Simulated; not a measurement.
## The interstitial Na_i (void) in ZnO (P6_3mc) at charge 0

One charge state (0) of a interstitial in ZnO (P6_3mc), run in a cell of 72 host atoms with 1 Na put in.

Program: an electronic-structure code. Level of theory: plane-wave PAW DFT, r2SCAN; relaxation and single points of a defect supercell. Results are calculated unless marked as measured.

### 1. Set-up

The cell holds 73 atoms: 36 Zn, 36 O and 1 Na. Its edges and angles: a = 9.705 Å, b = 9.705 Å, c = 10.424 Å, α = 90.0°, β = 90.0°, γ = 120.0°. It derives from ZnO (space group P6_3mc). Nearest the centre at fractional (0.667, 0.667, 0.095): Na73 at 0.00 Å, O68 at 2.11 Å, O60 at 2.11 Å, Zn66 at 2.11 Å, O36 at 2.11 Å, Zn58 at 2.11 Å, Zn34 at 2.11 Å, Zn65 at 2.47 Å.

Structure file:

```xyz
73
Lattice="9.7047 0.0000 0.0000 -4.8523 8.4045 0.0000 0.0000 0.0000 10.4244" Properties=species:S:1:pos:R:3 pbc="T T T"
Zn    1.6174    0.9338    2.6083
Zn    0.0000    1.8677    0.0022
O     1.6174    0.9338    4.5862
O     0.0000    1.8677    1.9801
Zn    1.6174    0.9338    7.8205
Zn    0.0000    1.8677    5.2144
O     1.6174    0.9338    9.7984
O     0.0000    1.8677    7.1923
Zn    0.0000    3.7353    2.6083
Zn   -1.6174    4.6692    0.0022
O     0.0000    3.7353    4.5862
O    -1.6174    4.6692    1.9801
Zn    0.0000    3.7353    7.8205
Zn   -1.6174    4.6692    5.2144
O     0.0000    3.7353    9.7984
O    -1.6174    4.6692    7.1923
Zn   -1.6174    6.5368    2.6083
Zn   -3.2349    7.4707    0.0022
O    -1.6174    6.5368    4.5862
O    -3.2349    7.4707    1.9801
Zn   -1.6174    6.5368    7.8205
Zn   -3.2349    7.4707    5.2144
O    -1.6174    6.5368    9.7984
O    -3.2349    7.4707    7.1923
Zn    4.8523    0.9338    2.6083
Zn    3.2349    1.8677    0.0022
O     4.8523    0.9338    4.5862
O     3.2349    1.8677    1.9801
Zn    4.8523    0.9338    7.8205
Zn    3.2349    1.8677    5.2144
O     4.8523    0.9338    9.7984
O     3.2349    1.8677    7.1923
Zn    3.2349    3.7353    2.6083
Zn    1.6174    4.6692    0.0022
O     3.2349    3.7353    4.5862
O     1.6174    4.6692    1.9801
Zn    3.2349    3.7353    7.8205
Zn    1.6174    4.6692    5.2144
O     3.2349    3.7353    9.7984
O     1.6174    4.6692    7.1923
Zn    1.6174    6.5368    2.6083
Zn    0.0000    7.4707    0.0022
O     1.6174    6.5368    4.5862
O     0.0000    7.4707    1.9801
Zn    1.6174    6.5368    7.8205
Zn    0.0000    7.4707    5.2144
O     1.6174    6.5368    9.7984
O     0.0000    7.4707    7.1923
Zn    8.0872    0.9338    2.6083
Zn    6.4698    1.8677    0.0022
O     8.0872    0.9338    4.5862
O     6.4698    1.8677    1.9801
Zn    8.0872    0.9338    7.8205
Zn    6.4698    1.8677    5.2144
O     8.0872    0.9338    9.7984
O     6.4698    1.8677    7.1923
Zn    6.4698    3.7353    2.6083
Zn    4.8523    4.6692    0.0022
O     6.4698    3.7353    4.5862
O     4.8523    4.6692    1.9801
Zn    6.4698    3.7353    7.8205
Zn    4.8523    4.6692    5.2144
O     6.4698    3.7353    9.7984
O     4.8523    4.6692    7.1923
Zn    4.8523    6.5368    2.6083
Zn    3.2349    7.4707    0.0022
O     4.8523    6.5368    4.5862
O     3.2349    7.4707    1.9801
Zn    4.8523    6.5368    7.8205
Zn    3.2349    7.4707    5.2144
O     4.8523    6.5368    9.7984
O     3.2349    7.4707    7.1923
Na    3.2349    5.6030    0.9911
```

Screening for the image-charge correction: ε∞ = (5.30, 5.30, 5.34), ε0 = (10.07, 10.07, 10.93), from a response run on this crystal (DFPT, PBEsol) at that run's own cell.

The cell's shortest repeat is 9.7 Å.

The total moment is held at 1 μB.

### 2. Relaxing the atoms, r2SCAN

Each atom starts 0.05 Å or so off its site in a random direction: a symmetric start keeps its symmetry, and would miss off-centre moves and Jahn–Teller distortions. Forces are taken at one point at (¼, ¼, ¼). The electron count is odd, so at least one spin is unpaired; this run locks the moment at 1 μB.

q0_M1.relax/input.yaml

```yaml
crystal:
  lattice:
    - [3.23489549, 0.0, 0.0]
    - [-1.61744775, 2.80150168, 0.0]
    - [0.0, 0.0, 5.2122085]
  atoms:
    - { symbol: Zn, position: [0.66666667, 0.33333333, 0.50041752] }
    - { symbol: Zn, position: [0.33333333, 0.66666667, 0.00041752] }
    - { symbol: O, position: [0.66666667, 0.33333333, 0.87989248] }
    - { symbol: O, position: [0.33333333, 0.66666667, 0.37989248] }
  supercell: [3, 3, 2]
  defects:
    - { interstitial: { symbol: Na, position: [0.666667, 0.666667, 0.095078] } }
basis:
  ecutwfc: 500
  xc_grid: 2
hamiltonian:
  xc: r2scan
  pseudopotentials: { kind: paw, paw: { folder: soft_1 } }
kpoints:
  mp_grid: { grid: [1, 1, 1], shift: [0.25, 0.25, 0.25] }
magnetization:
  spin_polarized: true
  initial_magnetization: 1
  spin_locking: { lock_magnetization: hard }
scf:
  occupations: { method: fixed }
  max_iter: 100
output:
  forces: true
  charged_corrections: { epsilon: [5.3, 5.3, 5.34], static_epsilon: [10.07, 10.07, 10.93] }
relax:
  f_tol: 0.02
  max_steps: 80
  random_displacement: { amplitude: 0.05, seed: 574 }
checkpoint:
  write: "../q0_M1.relax.run"
  compress: false
  write_wavefunctions: true
  write_every: 100000
```

On the command line:

```bash
> dft run input.yaml --threads 8 --pin off --max-ram 15073MiB --backend cpu --events-out ev --progress --plain --runs-dir out
```

Numbers of over 12 decimals in the logs are rounded to 6 here.

Output:

```text
[... repeated set-up lines and file paths are left out, and long positions are rounded to six places ...]
Warning: This run holds its total moment fixed (magnetization.spin_locking.lock_magnetization: hard) and mixes its density by anderson or broyden (scf.mixing.algorithm, typed or taken by auto). [...]
Engine: dft, aarch64-unknown-linux-gnu
Pseudopotentials: kind: paw
Pseudopotential: Zn, paw, valence charge 12, recommended cutoff 500 eV (meta_gga), soft_1/Zn.paw
Pseudopotential: O, paw, valence charge 6, recommended cutoff 500 eV (meta_gga), soft_1/O.paw
Pseudopotential: Na, paw, valence charge 9, recommended cutoff 500 eV (meta_gga), soft_1/Na.paw
Functional definition: r2SCAN
  parameter k0 = 0.174
  parameter k1 = 0.065
  parameter a1 = 4.9479
  exchange = r2scan_x(k0 = k0, k1 = k1, a1 = a1)
  correlation = r2scan_c
Crystal: 73 atoms, lattice volume = 850.248 Å³
Basis set: ecut = 500 eV, 21561 PW (Γ), exchange–correlation on 144×144×160 points (8 copies of the dense FFT grid, shifted against one another)
Bands: 402, of which v1, the nominal top of the filled ones, is band 329 counted from 1 (328 counted from 0)
Symmetry: 1 space group operations
k-points: 1
Non-local potential: Zn, projectors of the file, l = 0: 2, l = 1: 2, l = 2: 3, l = 3: 1
Non-local potential: O, projectors of the file, l = 0: 2, l = 1: 2, l = 2: 1
Non-local potential: Na, projectors of the file, l = 0: 3, l = 1: 2, l = 2: 1
PAW form: soft (Blöchl's): semilocal exchange-correlation on the pseudo side does not see the compensation charge
PAW frozen core: Zn, regenerated for the run's functional (the file was generated under x = pbe(κ = 0.804, μ = 0.219515), c = pbe(β = 0.066725))
PAW frozen core: O, regenerated for the run's functional (the file was generated under x = pbe(κ = 0.804, μ = 0.219515), c = pbe(β = 0.066725))
PAW frozen core: Na, regenerated for the run's functional (the file was generated under x = pbe(κ = 0.804, μ = 0.219515), c = pbe(β = 0.066725))
PAW one-centre angular grid: Zn, 590 points (default); XC on 160 Gauss nodes
PAW one-centre angular grid: O, 302 points (default); XC on 160 Gauss nodes
PAW one-centre angular grid: Na, 302 points (default); XC on 317 of its mesh's 2451 points in the sphere
Initial density: superposition of atomic densities (chi_scale 0.1, normalization cell, long waves kept (reshape's long-wave potential 0.31 eV rms))
Starting moments: Σ|m| = 1 μB on 73 of 73 sites
Initial wavefunctions: pseudopotential atomic-orbital guess
Functional: x = r2scan, c = r2scan; τ floored in thin density (d = 2e-4 eV/Å³)
SCF iter   1: F=—  HF=-141720.606474 eV  |F-HF|=—  |Δ(HF+E_count)|=         —  Δρ=6.33e-2 (↑6.09e-2 ↓6.33e-2)  dr2=7.26e1  dr2_τ=3.80e-1  dr2_m=2.19e-2  M=1.000 μB ∫|m|=1.001 μB  β_m=1.20  ethr=3.10e-3  ⟨swp⟩=5.0  Hψ=2927  notcnv=0  defer=142
preconditioner: auto → Resta (q_TF=auto, 2.614 Å⁻¹)  ε∞=5.7  [insulator: Δε(μ)=0.843 eV  Ē_g=14.942 eV  n_scr=242 (ndim 8)  ℏωp=32.4 eV  f_vac=0.000  ε∞_Penn≈5.7]
spin=Collinear: Resta preconditioning applied to the charge; magnetization (m = ρ↑ − ρ↓) channel mixes plain (no charge-response kernel on spin).
SCF iter   2: F=—  HF=-141705.037714 eV  |F-HF|=—  |Δ(HF+E_count)|=    1.56e1  Δρ=3.30e-2 (↑3.30e-2 ↓3.28e-2)  dr2=2.42e1  dr2_τ=9.26e-2  dr2_m=1.06e-3  M=1.000 μB ∫|m|=1.049 μB  β_m=1.20  ethr=3.10e-3  ⟨swp⟩=2.0  Hψ=1463  notcnv=0  defer=139  κ⁻¹=1.0e0(r=1)
SCF iter   3: F=—  HF=-141701.978446 eV  |F-HF|=—  |Δ(HF+E_count)|=    3.06e0  Δρ=8.75e-3 (↑8.67e-3 ↓8.75e-3)  dr2=3.13e0  dr2_τ=1.45e-2  dr2_m=1.47e-3  M=1.000 μB ∫|m|=1.059 μB  β_m=1.20  ethr=3.10e-3  ⟨swp⟩=2.0  Hψ=1542  notcnv=0  defer=140  κ⁻¹=1.6e-2(r=2)
SCF iter   4: F=—  HF=-141701.415755 eV  |F-HF|=—  |Δ(HF+E_count)|=   5.63e-1  Δρ=4.26e-3 (↑4.07e-3 ↓4.26e-3)  dr2=4.78e-1  dr2_τ=6.10e-3  dr2_m=2.12e-3  M=1.000 μB ∫|m|=1.045 μB  β_m=1.20  ethr=4.77e-4  ⟨swp⟩=2.5  Hψ=1395  notcnv=0  defer=142  κ⁻¹=7.9e-3(r=3)
SCF iter   5: F=—  HF=-141701.709155 eV  |F-HF|=—  |Δ(HF+E_count)|=   2.93e-1  Δρ=3.82e-3 (↑3.82e-3 ↓3.73e-3)  dr2=2.11e-1  dr2_τ=1.59e-3  dr2_m=9.00e-5  M=1.000 μB ∫|m|=1.046 μB  β_m=1.20  ethr=7.27e-5  ⟨swp⟩=3.0  Hψ=1253  notcnv=0  defer=143  κ⁻¹=7.9e-4(r=4)
SCF iter   6: F=—  HF=-141701.787616 eV  |F-HF|=—  |Δ(HF+E_count)|=   7.85e-2  Δρ=1.06e-3 (↑8.04e-4 ↓1.06e-3)  dr2=2.25e-2  dr2_τ=2.18e-4  dr2_m=5.36e-4  M=1.000 μB ∫|m|=1.050 μB  β_m=1.20  ethr=3.22e-5  ⟨swp⟩=2.5  Hψ=1330  notcnv=0  defer=143  κ⁻¹=2.6e-4(r=5)
SCF iter   7: F=—  HF=-141701.772767 eV  |F-HF|=—  |Δ(HF+E_count)|=   1.48e-2  Δρ=5.59e-4 (↑5.59e-4 ↓5.42e-4)  dr2=5.68e-3  dr2_τ=5.39e-5  dr2_m=3.63e-5  M=1.000 μB ∫|m|=1.047 μB  β_m=1.20  ethr=3.42e-6  ⟨swp⟩=2.0  Hψ=1327  notcnv=0  defer=143  κ⁻¹=6.5e-5(r=6)
SCF iter   8: F=—  HF=-141701.775831 eV  |F-HF|=—  |Δ(HF+E_count)|=   3.06e-3  Δρ=3.47e-4 (↑3.47e-4 ↓3.32e-4)  dr2=1.25e-3  dr2_τ=1.43e-5  dr2_m=9.62e-6  M=1.000 μB ∫|m|=1.047 μB  β_m=1.20  ethr=8.64e-7  ⟨swp⟩=2.0  Hψ=1465  notcnv=0  defer=143  κ⁻¹=1.6e-5(r=7)
SCF iter   9: F=—  HF=-141701.782432 eV  |F-HF|=—  |Δ(HF+E_count)|=   6.60e-3  Δρ=3.16e-4 (↑3.16e-4 ↓3.10e-4)  dr2=1.31e-3  dr2_τ=4.73e-6  dr2_m=8.72e-7  M=1.000 μB ∫|m|=1.047 μB  β_m=1.20  ethr=1.91e-7  ⟨swp⟩=2.0  Hψ=1329  notcnv=0  defer=143  κ⁻¹=2.8e-6(r=8)
SCF iter  10: F=—  HF=-141701.782836 eV  |F-HF|=—  |Δ(HF+E_count)|=   4.04e-4  Δρ=1.43e-4 (↑1.43e-4 ↓1.43e-4)  dr2=3.38e-4  dr2_τ=1.71e-6  dr2_m=8.15e-8  M=1.000 μB ∫|m|=1.047 μB  β_m=1.20  ethr=1.91e-7  ⟨swp⟩=2.0  Hψ=958  notcnv=0  defer=143  κ⁻¹=1.1e-6(r=8)
SCF iter  11: F=—  HF=-141701.782771 eV  |F-HF|=—  |Δ(HF+E_count)|=   6.53e-5  Δρ=5.01e-5 (↑5.01e-5 ↓4.35e-5)  dr2=5.56e-5  dr2_τ=5.26e-7  dr2_m=4.55e-7  M=1.000 μB ∫|m|=1.047 μB  β_m=1.20  ethr=5.14e-8  ⟨swp⟩=2.5  Hψ=1311  notcnv=0  defer=143  κ⁻¹=4.7e-6(r=8)
SCF iter  12: F=-141701.782750 eV  HF=-141701.782758 eV  |F-HF|=8.60e-6  |Δ(HF+E_count)|=   1.28e-5  Δρ=1.93e-5 (↑1.78e-5 ↓1.93e-5)  dr2=8.77e-6  dr2_τ=6.09e-8  dr2_m=3.93e-8  M=1.000 μB ∫|m|=1.047 μB  ethr=1.52e-9  ⟨swp⟩=2.0  Hψ=2441  notcnv=0
SCF 1 converged in 12 iterations: F = -141701.782750 eV  dr2 = 8.77e-6
  greatest PAW one-centre occupation: 1.002 electrons in one spin orbital (limit 2), on the Na atom at site 72 (counted from 0), in its partial waves of l = 0
relax step   1: F+E_penalty+E_count = -141701.78274950 eV  Δ(F+E_penalty+E_count) = +0.000e0 eV  max|allowed force component| = 4.226e0 eV/Å  Δτ_max = 0.0000 Å  (12 SCF iters, dr2 threshold 1.00e-5 eV, accepted)
[... the SCF cycles and remarks between the steps are left out from here to the last step ...]
relax step   2: F+E_penalty+E_count = -141703.71091496 eV  Δ(F+E_penalty+E_count) = -1.928e0 eV  max|allowed force component| = 2.460e0 eV/Å  Δτ_max = 0.1225 Å  (8 SCF iters, dr2 threshold 1.00e-4 eV, accepted)
relax step   3: F+E_penalty+E_count = -141704.74572236 eV  Δ(F+E_penalty+E_count) = -1.035e0 eV  max|allowed force component| = 3.052e-1 eV/Å  Δτ_max = 0.1734 Å  (8 SCF iters, dr2 threshold 1.00e-4 eV, accepted)
relax step   4: F+E_penalty+E_count = -141704.78268302 eV  Δ(F+E_penalty+E_count) = -3.696e-2 eV  max|allowed force component| = 1.375e-1 eV/Å  Δτ_max = 0.0286 Å  (8 SCF iters, dr2 threshold 5.82e-6 eV, accepted)
relax step   5: F+E_penalty+E_count = -141704.78574349 eV  Δ(F+E_penalty+E_count) = -3.060e-3 eV  max|allowed force component| = 7.244e-3 eV/Å  Δτ_max = 0.0163 Å  (7 SCF iters, dr2 threshold 1.18e-6 eV, accepted)
iter 1 solved again at ethr=2.85e-11 eV; its pass at ethr=3.10e-3 eV (dr2=1.87e-7 eV) is discarded
SCF iter   1: F=—  HF=-141704.785743 eV  |F-HF|=—  |Δ(HF+E_count)|=         —  Δρ=2.76e-6 (↑2.75e-6 ↓2.76e-6)  dr2=1.87e-7  dr2_τ=4.09e-9  dr2_m=4.88e-9  M=1.000 μB ∫|m|=1.044 μB  β_m=1.20  ethr=2.85e-11  ⟨swp⟩=1.0  Hψ=2036  notcnv=0  defer=136
SCF iter   2: F=—  HF=-141704.785743 eV  |F-HF|=—  |Δ(HF+E_count)|=   8.04e-8  Δρ=2.01e-6 (↑2.01e-6 ↓2.00e-6)  dr2=1.19e-7  dr2_τ=1.77e-9  dr2_m=1.91e-10  M=1.000 μB ∫|m|=1.044 μB  β_m=1.20  ethr=2.85e-11  ⟨swp⟩=2.0  Hψ=1000  notcnv=0  defer=136  κ⁻¹=1.0e0(r=1)
SCF iter   3: F=—  HF=-141704.785744 eV  |F-HF|=—  |Δ(HF+E_count)|=   8.42e-8  Δρ=9.94e-7 (↑9.76e-7 ↓9.94e-7)  dr2=3.63e-8  dr2_τ=3.44e-10  dr2_m=7.86e-10  M=1.000 μB ∫|m|=1.044 μB  β_m=1.20  ethr=1.52e-11  ⟨swp⟩=3.0  Hψ=2126  notcnv=0  κ⁻¹=2.3e-1(r=2)
SCF iter   4: F=-141704.785744 eV  HF=-141704.785744 eV  |F-HF|=1.14e-9  |Δ(HF+E_count)|=   8.79e-9  Δρ=5.02e-7 (↑4.99e-7 ↓5.02e-7)  dr2=8.20e-9  dr2_τ=6.18e-11  dr2_m=4.60e-11  M=1.000 μB ∫|m|=1.044 μB  ethr=5.53e-12  ⟨swp⟩=3.0  Hψ=2105  notcnv=0
SCF 6 converged in 4 iterations: F = -141704.785744 eV  dr2 = 8.20e-9
relax step   6: F+E_penalty+E_count = -141704.78574355 eV  Δ(F+E_penalty+E_count) = -5.271e-8 eV  max|allowed force component| = 7.282e-3 eV/Å  Δτ_max = 0.0000 Å  (4 SCF iters, accepted)
NSCF: frozen V_eff on 1 k-points
the band table was solved once a step of the walk had ended and its energy, with any forces and stress, was formed, with the checks that follow a solve (3097 applications of the Hamiltonian). They found nothing against the state; [...]
iter 1 solved again at ethr=1.25e-12 eV; its pass at ethr=3.10e-3 eV (dr2=8.22e-9 eV) is discarded
SCF iter   1: F=—  HF=-141704.785744 eV  |F-HF|=—  |Δ(HF+E_count)|=         —  Δρ=5.02e-7 (↑4.99e-7 ↓5.02e-7)  dr2=8.19e-9  dr2_τ=6.18e-11  dr2_m=4.60e-11  M=1.000 μB ∫|m|=1.044 μB  β_m=1.20  ethr=1.25e-12  ⟨swp⟩=2.0  Hψ=2892  notcnv=0
SCF iter   2: F=-141704.785744 eV  HF=-141704.785744 eV  |F-HF|=4.37e-10  |Δ(HF+E_count)|=  3.78e-10  Δρ=3.48e-7 (↑3.48e-7 ↓3.45e-7)  dr2=5.00e-9  dr2_τ=2.72e-11  dr2_m=2.32e-12  M=1.000 μB ∫|m|=1.044 μB  ethr=1.25e-12  ⟨swp⟩=2.0  Hψ=1469  notcnv=0
SCF 7 converged in 2 iterations: F = -141704.785744 eV  dr2 = 5.00e-9
NSCF: frozen V_eff on 1 k-points
the band table was solved once a step of the walk had ended and its energy, with any forces and stress, was formed, with the checks that follow a solve (2266 applications of the Hamiltonian). They found nothing against the state; [...]
SCF converged after 2 iterations
Stability not checked: this state was not tested for a lower state beside it, because the mixer in use, unlike msr1, does not test its closes by its own steps (another_mixer; see scf.mixing.algorithm and scf.lower_state_search)
Magnetization: 1.0000 μB (329.0000 up, 328.0000 down)
Absolute magnetization: 1.0577 μB (∫|ρ↑−ρ↓|, with the PAW one-centre terms)
Spin contamination: 0.0002 ħ² per cell (⟨S²⟩ above its minimum at these occupations)
Per-site moments (μB) at R_I (Å): [(0.00179535, 0.810864), (0.00187849, 0.807542), (0.010672, 0.809931), [... 70 left out ...]
Free energy (F): -141704.785744 eV
Harris-Foulkes:  -141704.785744 eV  (|F-HF|=4.37e-10)
Internal energy: -141704.785744 eV  (E = F + TS)
E sigma→0 (E₀):  -141704.785744 eV
Fermi energy:    9.622608 (↑ 9.622608, ↓ 6.877658) eV
--- Per-component energies (eV) ---
  E_band       = 769.741854
  E_kinetic    = 11468.314533
  E_local      = -80903.121021  (includes V_loc(G=0)·N_el)
  E_nonlocal   = 32090.755842
  E_hartree    = 30453.034132
  E_xc         = -5086.247622
  E_vxc        = -5546.750020  (∫ρ·V_xc dr)
  E_paw        = -75301.139678  (= ΣΔE_a)
  E_vpaw       = -17573.069691  (= ΣTr[D̂ρ^β])
  E_aug_tail   = 0.011760  (compensation charges beyond the density's cutoff)
  E_vtau       = 327.532586  (kinetic-family band-sum trace: ∫τ·v_τ [+ j·A + Jᵃ·Aᵃ] dr)
  E_ewald      = -54418.643334
  E_core_change = -7.750355  (= ΣΔE_core)
  E_smearing   = -0.000000  (= −TS)
  E_closure    = 0.000000  (closes the sum)
  Σ components = -141704.785744   (vs F -141704.785744, Δ=0.00e0)
--- Forces (eV/Å), atoms counted from 1 ---
  atom   1  Zn    -0.00095468     0.00066420    -0.00092585
  atom   2  Zn     0.00019519    -0.00017624     0.00086200
  [... 30 atoms left out ...]
  atom  33  Zn    -0.00074926    -0.00129323    -0.00176889
  atom  34  Zn    -0.00178435    -0.00166515    -0.00505435
  [... 1 atom left out ...]
  atom  36  O      0.00205255     0.00182269     0.00571335
  [... 4 atoms left out ...]
  atom  41  Zn    -0.00023298     0.00035342    -0.00302704
  [... 16 atoms left out ...]
  atom  58  Zn     0.00276737    -0.00190986    -0.00494039
  [... 1 atom left out ...]
  atom  60  O     -0.00244717     0.00136237     0.00504818
  [... 4 atoms left out ...]
  atom  65  Zn     0.00024909     0.00094005    -0.00305142
  atom  66  Zn    -0.00020085     0.00150921    -0.00536303
  [... 1 atom left out ...]
  atom  68  O     -0.00037811    -0.00307150     0.00535569
  [... 4 atoms left out ...]
  atom  73  Na    -0.00032066     0.00107341    -0.00522942
  max |Σ_I F_I| component: 3.05e-3 eV/Å
--- Band table (eV) ---
  k-point 0 ↑: bands = ["-45.5106", "-16.0968", "-16.0966", "-16.0492", [... 394 left out ...] "17.8859", "17.9560", "18.0269", "18.1435"]
  k-point 0 ↓: bands = ["-45.5092", "-16.0947", "-16.0942", "-16.0473", [... 394 left out ...] "17.9174", "17.9874", "18.0597", "18.1765"]
--- Relaxed structure (6 steps of the walk, 6 accepted, 0 SCFs on fresh bases) ---
  F+E_penalty+E_count = -141704.78574355 eV   max|allowed force component| = 7.282e-3 eV/Å
  atoms:
    - { symbol: Zn, position: [0.222739, 0.111458, 0.250699] }
    - { symbol: Zn, position: [0.112671, 0.221605, 0.001898] }
    [... 30 atoms left out ...]
    - { symbol: Zn, position: [0.551363, 0.435894, 0.258334] }
    - { symbol: Zn, position: [0.417419, 0.542563, -0.011933] }
    [... 1 atom left out ...]
    - { symbol: O, position: [0.444419, 0.556101, 0.187690] }
    [... 4 atoms left out ...]
    - { symbol: Zn, position: [0.551314, 0.782871, 0.258316] }
    [... 16 atoms left out ...]
    - { symbol: Zn, position: [0.791866, 0.542641, -0.011844] }
    [... 1 atom left out ...]
    - { symbol: O, position: [0.778174, 0.556076, 0.187795] }
    [... 4 atoms left out ...]
    - { symbol: Zn, position: [0.898329, 0.782839, 0.258395] }
    - { symbol: Zn, position: [0.791795, 0.916774, -0.011994] }
    [... 1 atom left out ...]
    - { symbol: O, position: [0.778093, 0.889691, 0.187673] }
    [... 4 atoms left out ...]
    - { symbol: Na, position: [0.666957, 0.667221, 0.087876] }
```

Elapsed: 4.3 min, on 8 threads of Arm Neoverse V2, shared host; peak memory 5.2 GiB; 33 min of CPU time.

Step by step:

```
step  energy less that of the first step (eV)  largest force component (eV/Å)
   1                                   0.0000                          4.2262
   2                                  -1.9282                          2.4604
   3                                  -2.9630                          0.3052
   4                                  -2.9999                          0.1375
   5                                  -3.0030                          0.0072
   6                                  -3.0030                          0.0073
```

The atoms that moved most (Å, from the sites as typed, ahead of the random displacement, the mean shift of all atoms taken out):

```
atom      dx      dy      dz  length
Zn66   0.000   0.230  -0.125   0.262
Zn34  -0.200  -0.114  -0.125   0.262
Zn58   0.199  -0.113  -0.124   0.260
 O55   0.002   0.129  -0.085   0.154
 O15  -0.111  -0.066  -0.085   0.154
 O63   0.111  -0.064  -0.084   0.153
Zn65   0.066   0.038   0.087   0.116
Zn33   0.000  -0.077   0.087   0.116
```

The largest force component ends at 0.0073 eV/Å, within the tolerance of 0.02 eV/Å. The energy fell by 3.00 eV, counted from the randomly displaced start.

Neighbours of Na73 at the end:

```
atom  distance (Å)
 O60         2.140
 O68         2.140
 O36         2.140
Zn58         2.340
Zn34         2.341
Zn66         2.342
 O39         2.343
 O71         2.345
 O47         2.345
```

[end of part 1 of 2]

[Logs are printed without paths, hosts, clocks, repeated set-up lines and the standing remarks that a program may print on its own settings, such as how far it seeks lower states.]

[Hosts, paths, dates, database ids (printed as entryN), source tags and the programs' standing remarks are cut or masked in the printed files.]

[A defect's name tells the site on which it was built; relaxed atoms can leave that site.]

[For some hosts the program warned that the k-mesh of the response run may be too coarse for force constants and the static dielectric constant; such warnings are not shown here.]
